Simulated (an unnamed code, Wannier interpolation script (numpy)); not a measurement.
**MgTe: Hall response under strain**

Aim: follow the Hall conductivities of MgTe as the cell is strained.

Calculated with the unnamed code; PBEsol, plane waves, spinors with spin–orbit coupling; Wannier interpolation.

Report form: the programs' logs are mostly left out.

## 1. The structure

The structure is cubic, space group Fm-3m (No. 225). Conventional cell: a = 5.945 Å, b = 5.945 Å, c = 5.945 Å, α = 90.00°, β = 90.00°, γ = 90.00°. Nearest to Mg lie 6 Te at 2.97 Å. Te has 6 Mg at 2.97 Å nearest. Farther neighbours and most contacts between anions are not listed.

The cell is taken from the Materials Project. The cell comes from a database of computed structures and need not be a phase that has been made.

## 2. SCF on spinors, the unnamed code

A spin Hall current needs spin–orbit coupling here, so the states are spinors from the start. The run fixes the density and the energy scale for the windows of the Wannier step. A path through the zone is solved too, as a test for the model.

Input file input.yaml:

```yaml
crystal:
  lattice:
    - [0.0, 2.97239522, 2.97239522]
    - [2.97239522, 0.0, 2.97239522]
    - [2.97239522, 2.97239522, 0.0]
  atoms:
    - { symbol: Mg, position: [0.0, 0.0, 0.0] }
    - { symbol: Te, position: [0.5, 0.5, 0.5] }
kpoints:
  mp_grid: { grid: [6, 6, 6] }
  band_path:
    path:
      - [0.0, 0.0, 0.0]
      - [0.5, 0.0, 0.5]
      - [0.625, 0.25, 0.625]
      - [0.375, 0.375, 0.75]
      - [0.0, 0.0, 0.0]
      - [0.5, 0.5, 0.5]
    npoints: 15
scf:
  occupations: { method: fermi_dirac, width: 0.05 }
  n_extra_bands: 2
  max_iter: 120
hamiltonian:
  xc: pbesol
magnetization:
  noncollinear: true
  spin_orbit: true
output:
  write_bands: true
  eigenvalues: true
checkpoint:
  write: ck
```

Launch:

```console
dft run input.yaml --threads 2 --pin off --max-ram 5120MiB --backend cpu --events-out ev --progress --plain --runs-dir out
```

Elapsed: 5.9 s, on 2 threads of Arm Neoverse V2, shared host; peak memory 0.41 GiB.

Read from the output:

```
Fermi energy                      : 7.952 eV
gap, the smaller of mesh and path : 0.15 eV
```

The run, held to time reversal, converged; its Fermi energy lies at 7.95 eV on this program's zero.

## 3. Overlaps and projections

Hall sums need up to millions of k-points, far too many to solve directly. Wannier functions carry the Hamiltonian from a coarse mesh to any point. States in the frozen window are kept exactly on the mesh, and the wide outer window gives the s and p orbitals states to project on.

Trial orbitals: Te 5s and Te 5p (8 spinor functions). The windows are counted from the Fermi energy of the run before: outer to 10.0 eV above it, frozen to -3.2 eV.

input.yaml, the sections that differ from step 2:

```yaml
kpoints:
  mp_grid: { grid: [6, 6, 6] }
checkpoint:
  read: ck
output:
  wannier:
    kmesh: [4, 4, 4]
    projections: [{ species: Te, l: s, shell: 5 }, { species: Te, l: p, shell: 5 }]
    seedname: w
    disentanglement: { window: [-4.0, 17.96], frozen_window: [-4.0, 4.79] }
# crystal, scf, hamiltonian, magnetization: as in step 2
```

It took 11 s on 2 threads; peak memory 0.47 GiB.

The run wrote the overlaps, projections and energies for the next step.

## 4. Interpolation on dense meshes

The spin Berry curvature peaks sharply where spin–orbit coupling splits states near the Fermi energy, so the sum is repeated on finer meshes, and a temperature smooths the occupation step.

A script picks the subspace from the projections, lowers the spread by a short descent, and takes spin and orbital operators from the orthonormalised projections. Pairs of states closer than 0.02 eV are damped in the spin and orbital sums (the key broadening serves the optics alone). Meshes are rounded to multiples of the Wannier mesh, and the results are averaged over the point group, which imposes its zeros and equalities. The tops of the windows are set anew from the energies on the Wannier mesh. 

Input file berry.in:

```
seed = w
model = projections
fermi_energy = 7.95885
temperature = 300
threads = 2
meshes = 28 28 28  60 60 60  92 92 92
reduce_mesh = true
outer_window = -4.0 16.08
frozen_window = -4.0 4.80
subspace_iterations = 15
spread_steps = 150
start = atomic
broadening = 0.1
bands_file = bands.tsv
path = 0 0 0  0.5 0 0.5  0.625 0.25 0.625  0.375 0.375 0.75  0 0 0  0.5 0.5 0.5
check_window = 0.38
```

Launch:

```console
python berry.py berry.in
```

Wall time 3.7 s (2 threads); peak memory 0.14 GiB.

The model misses the run's bands near the Fermi energy by more than 50 meV r.m.s. or 400 meV, so its sums are not taken as properties.

Read from the output:

```yaml
least_singular_value_of_the_projections: 0.8157
miss_along_the_path_near_the_fermi_energy_r_m_s: 0.8012 eV
miss_along_the_path_near_the_fermi_energy_largest: 2.383 eV
```

## 5. The state with spin–orbit coupling, the unnamed code

The cell is changed (volume strain +0.030, counted from the unstrained cell), and the chain is run anew.

The cell differs from the one that the last finished run ended in (a 4.204 → 4.245 Å, b 4.204 → 4.245 Å, c 4.204 → 4.245 Å).

input.yaml, the sections that differ from step 3:

```yaml
crystal:
  lattice:
    - [0.0, 3.00182679, 3.00182679]
    - [3.00182679, 0.0, 3.00182679]
    - [3.00182679, 3.00182679, 0.0]
  atoms:
    - { symbol: Mg, position: [0.0, 0.0, 0.0] }
    - { symbol: Te, position: [0.5, 0.5, 0.5] }
kpoints:
  mp_grid: { grid: [6, 6, 6] }
  band_path:
    path:
      - [0.0, 0.0, 0.0]
      - [0.5, 0.0, 0.5]
      - [0.625, 0.25, 0.625]
      - [0.375, 0.375, 0.75]
      - [0.0, 0.0, 0.0]
      - [0.5, 0.5, 0.5]
    npoints: 15
output:
  write_bands: true
  eigenvalues: true
checkpoint:
  write: ck
# scf, hamiltonian, magnetization: as in step 3
```

Launch:

```console
dft run input.yaml --threads 2 --pin off --max-ram 5120MiB --backend cpu --events-out ev --progress --plain --runs-dir out
```

Wall time 6.2 s (2 threads); peak memory 0.41 GiB; 12 s of CPU time.

This step gave:

- Fermi energy: 7.569 eV
- gap, the smaller of mesh and path: 0.139 eV

The run, held to time reversal, converged; its Fermi energy lies at 7.57 eV on this program's zero.

## 6. The Wannier set

The Wannier step is made anew for this run.

Trial orbitals: Te 5s and Te 5p (8 spinor functions). The windows are counted from the Fermi energy of the run before: outer to 10.0 eV above it, frozen to -3.1 eV.

input.yaml, the sections that differ from step 5:

```yaml
kpoints:
  mp_grid: { grid: [6, 6, 6] }
checkpoint:
  read: ck
output:
  wannier:
    kmesh: [4, 4, 4]
    projections: [{ species: Te, l: s, shell: 5 }, { species: Te, l: p, shell: 5 }]
    seedname: w
    disentanglement: { window: [-4.22, 17.57], frozen_window: [-4.22, 4.51] }
# crystal, scf, hamiltonian, magnetization: as in step 5
```

It took 13 s on 2 threads; peak memory 0.46 GiB.

The run wrote the overlaps, projections and energies for the next step.

## 7. Berry-phase sums

The script again builds its own model from the overlaps and sums it.

Input file berry.in:

```
seed = w
model = projections
fermi_energy = 7.57403
temperature = 300
threads = 2
meshes = 28 28 28  60 60 60  92 92 92
reduce_mesh = true
outer_window = -4.22 15.72
frozen_window = -4.22 4.52
subspace_iterations = 15
spread_steps = 150
start = atomic
broadening = 0.2
bands_file = bands.tsv
path = 0 0 0  0.5 0 0.5  0.625 0.25 0.625  0.375 0.375 0.75  0 0 0  0.5 0.5 0.5
check_window = 0.37
```

Launch:

```console
python berry.py berry.in
```

The job ended after 4.4 s (2 threads; peak memory 0.14 GiB; 7.2 s of CPU time).

The model misses the run's bands near the Fermi energy by more than 50 meV r.m.s. or 400 meV, so its sums are not taken as properties.

This step gave:

```
least singular value of the projections            : 0.8218
miss along the path near the Fermi energy, r.m.s.  : 0.7552 eV
miss along the path near the Fermi energy, largest : 2.289 eV
```

## 8. The state with spin–orbit coupling, the unnamed code

The cell is changed (axial strain -0.040, counted from the unstrained cell), and the chain is run anew.

The cell differs from the one that the last finished run ended in (a 4.245 → 4.165 Å, b 4.245 → 4.165 Å, c 4.245 → 4.290 Å, α 60.0 → 59.0°, β 60.0 → 59.0°, γ 60.0 → 62.0°).

input.yaml, the sections that differ from step 6:

```yaml
crystal:
  lattice:
    - [0.0, 3.03368817, 2.85349941]
    - [3.03368817, 0.0, 2.85349941]
    - [3.03368817, 3.03368817, 0.0]
  atoms:
    - { symbol: Mg, position: [0.0, 0.0, 0.0] }
    - { symbol: Te, position: [0.5, 0.5, 0.5] }
kpoints:
  mp_grid: { grid: [6, 6, 6] }
  band_path:
    path:
      - [0.0, 0.0, 0.0]
      - [0.0, 0.5, 0.5]
      - [0.25, 0.75, 0.5]
      - [0.0, 0.5, 0.0]
      - [0.0, 0.0, 0.0]
      - [0.5, 0.5, 0.0]
    npoints: 15
output:
  write_bands: true
  eigenvalues: true
checkpoint:
  write: ck
# scf, hamiltonian, magnetization: as in step 6
```

Launch:

```console
dft run input.yaml --threads 2 --pin off --max-ram 5120MiB --backend cpu --events-out ev --progress --plain --runs-dir out
```

Run time: 8.2 s. Hardware: 2 threads; peak memory 0.43 GiB; 16 s of CPU time.

Read from the output:

```
Fermi energy : 7.948 eV
```

The run, held to time reversal, converged; its Fermi energy lies at 7.95 eV on this program's zero.

## 9. The Wannier set

Trial orbitals: Te 5s and Te 5p (8 spinor functions). The windows are counted from the Fermi energy of the run before: outer to 10.0 eV above it, frozen to -3.6 eV.

input.yaml, the sections that differ from step 8:

```yaml
kpoints:
  mp_grid: { grid: [6, 6, 6] }
checkpoint:
  read: ck
output:
  wannier:
    kmesh: [4, 4, 4]
    projections: [{ species: Te, l: s, shell: 5 }, { species: Te, l: p, shell: 5 }]
    seedname: w
    disentanglement: { window: [-4.02, 17.95], frozen_window: [-4.02, 4.32] }
# crystal, scf, hamiltonian, magnetization: as in step 8
```

Run time: 17 s. Hardware: 2 threads; peak memory 0.48 GiB; 33 s of CPU time.

The run wrote the overlaps, projections and energies for the next step.

## 10. Sums over the zone

Input file berry.in:

```
seed = w
model = projections
fermi_energy = 7.94848
temperature = 300
threads = 2
electrons = 8
meshes = 28 28 28  60 60 60  92 92 92
reduce_mesh = true
outer_window = -4.02 17.02
frozen_window = -4.02 4.57
subspace_iterations = 15
spread_steps = 150
start = atomic
broadening = 0.05
bands_file = bands.tsv
path = 0 0 0  -0 0.5 0.5  0.25 0.75 0.5  -0 0.5 0  0 0 0  0.5 0.5 0
check_window = 0.3
```

Launch:

```console
python berry.py berry.in
```

It took 6.6 s on 2 threads; peak memory 0.17 GiB.

The model misses the run's bands near the Fermi energy by more than 50 meV r.m.s. or 400 meV, so its sums are not taken as properties.

This step gave:

```
least singular value of the projections            : 0.8106
miss along the path near the Fermi energy, r.m.s.  : 1.363 eV
miss along the path near the Fermi energy, largest : 2.266 eV
```

## 11. Summary of results

| Quantity | Value |
| --- | --- |
| comparison | none obtained |

Fewer than two runs gave values that stand (unstrained: the model missed its limits, volume strain +0.030: the model missed its limits and axial strain -0.040: the model missed its limits), so the series gives no comparison.

[Logs and program files are shortened in this print: banners, set-up blocks, solver, clock and traceback lines can be left out without a mark of their own.]

[Logs are printed without paths, hosts, clocks, repeated set-up lines and the standing remarks that a program may print on its own settings, such as how far it seeks lower states.]

[Hosts, paths, dates, database ids (printed as entryN), source tags and the programs' standing remarks are cut or masked in the printed files.]

[Where a cell is said to come from a database of computed structures, the database is the Materials Project.]

[Lattice constants of own cells that a recipe calls measured were typed without a cited source.]
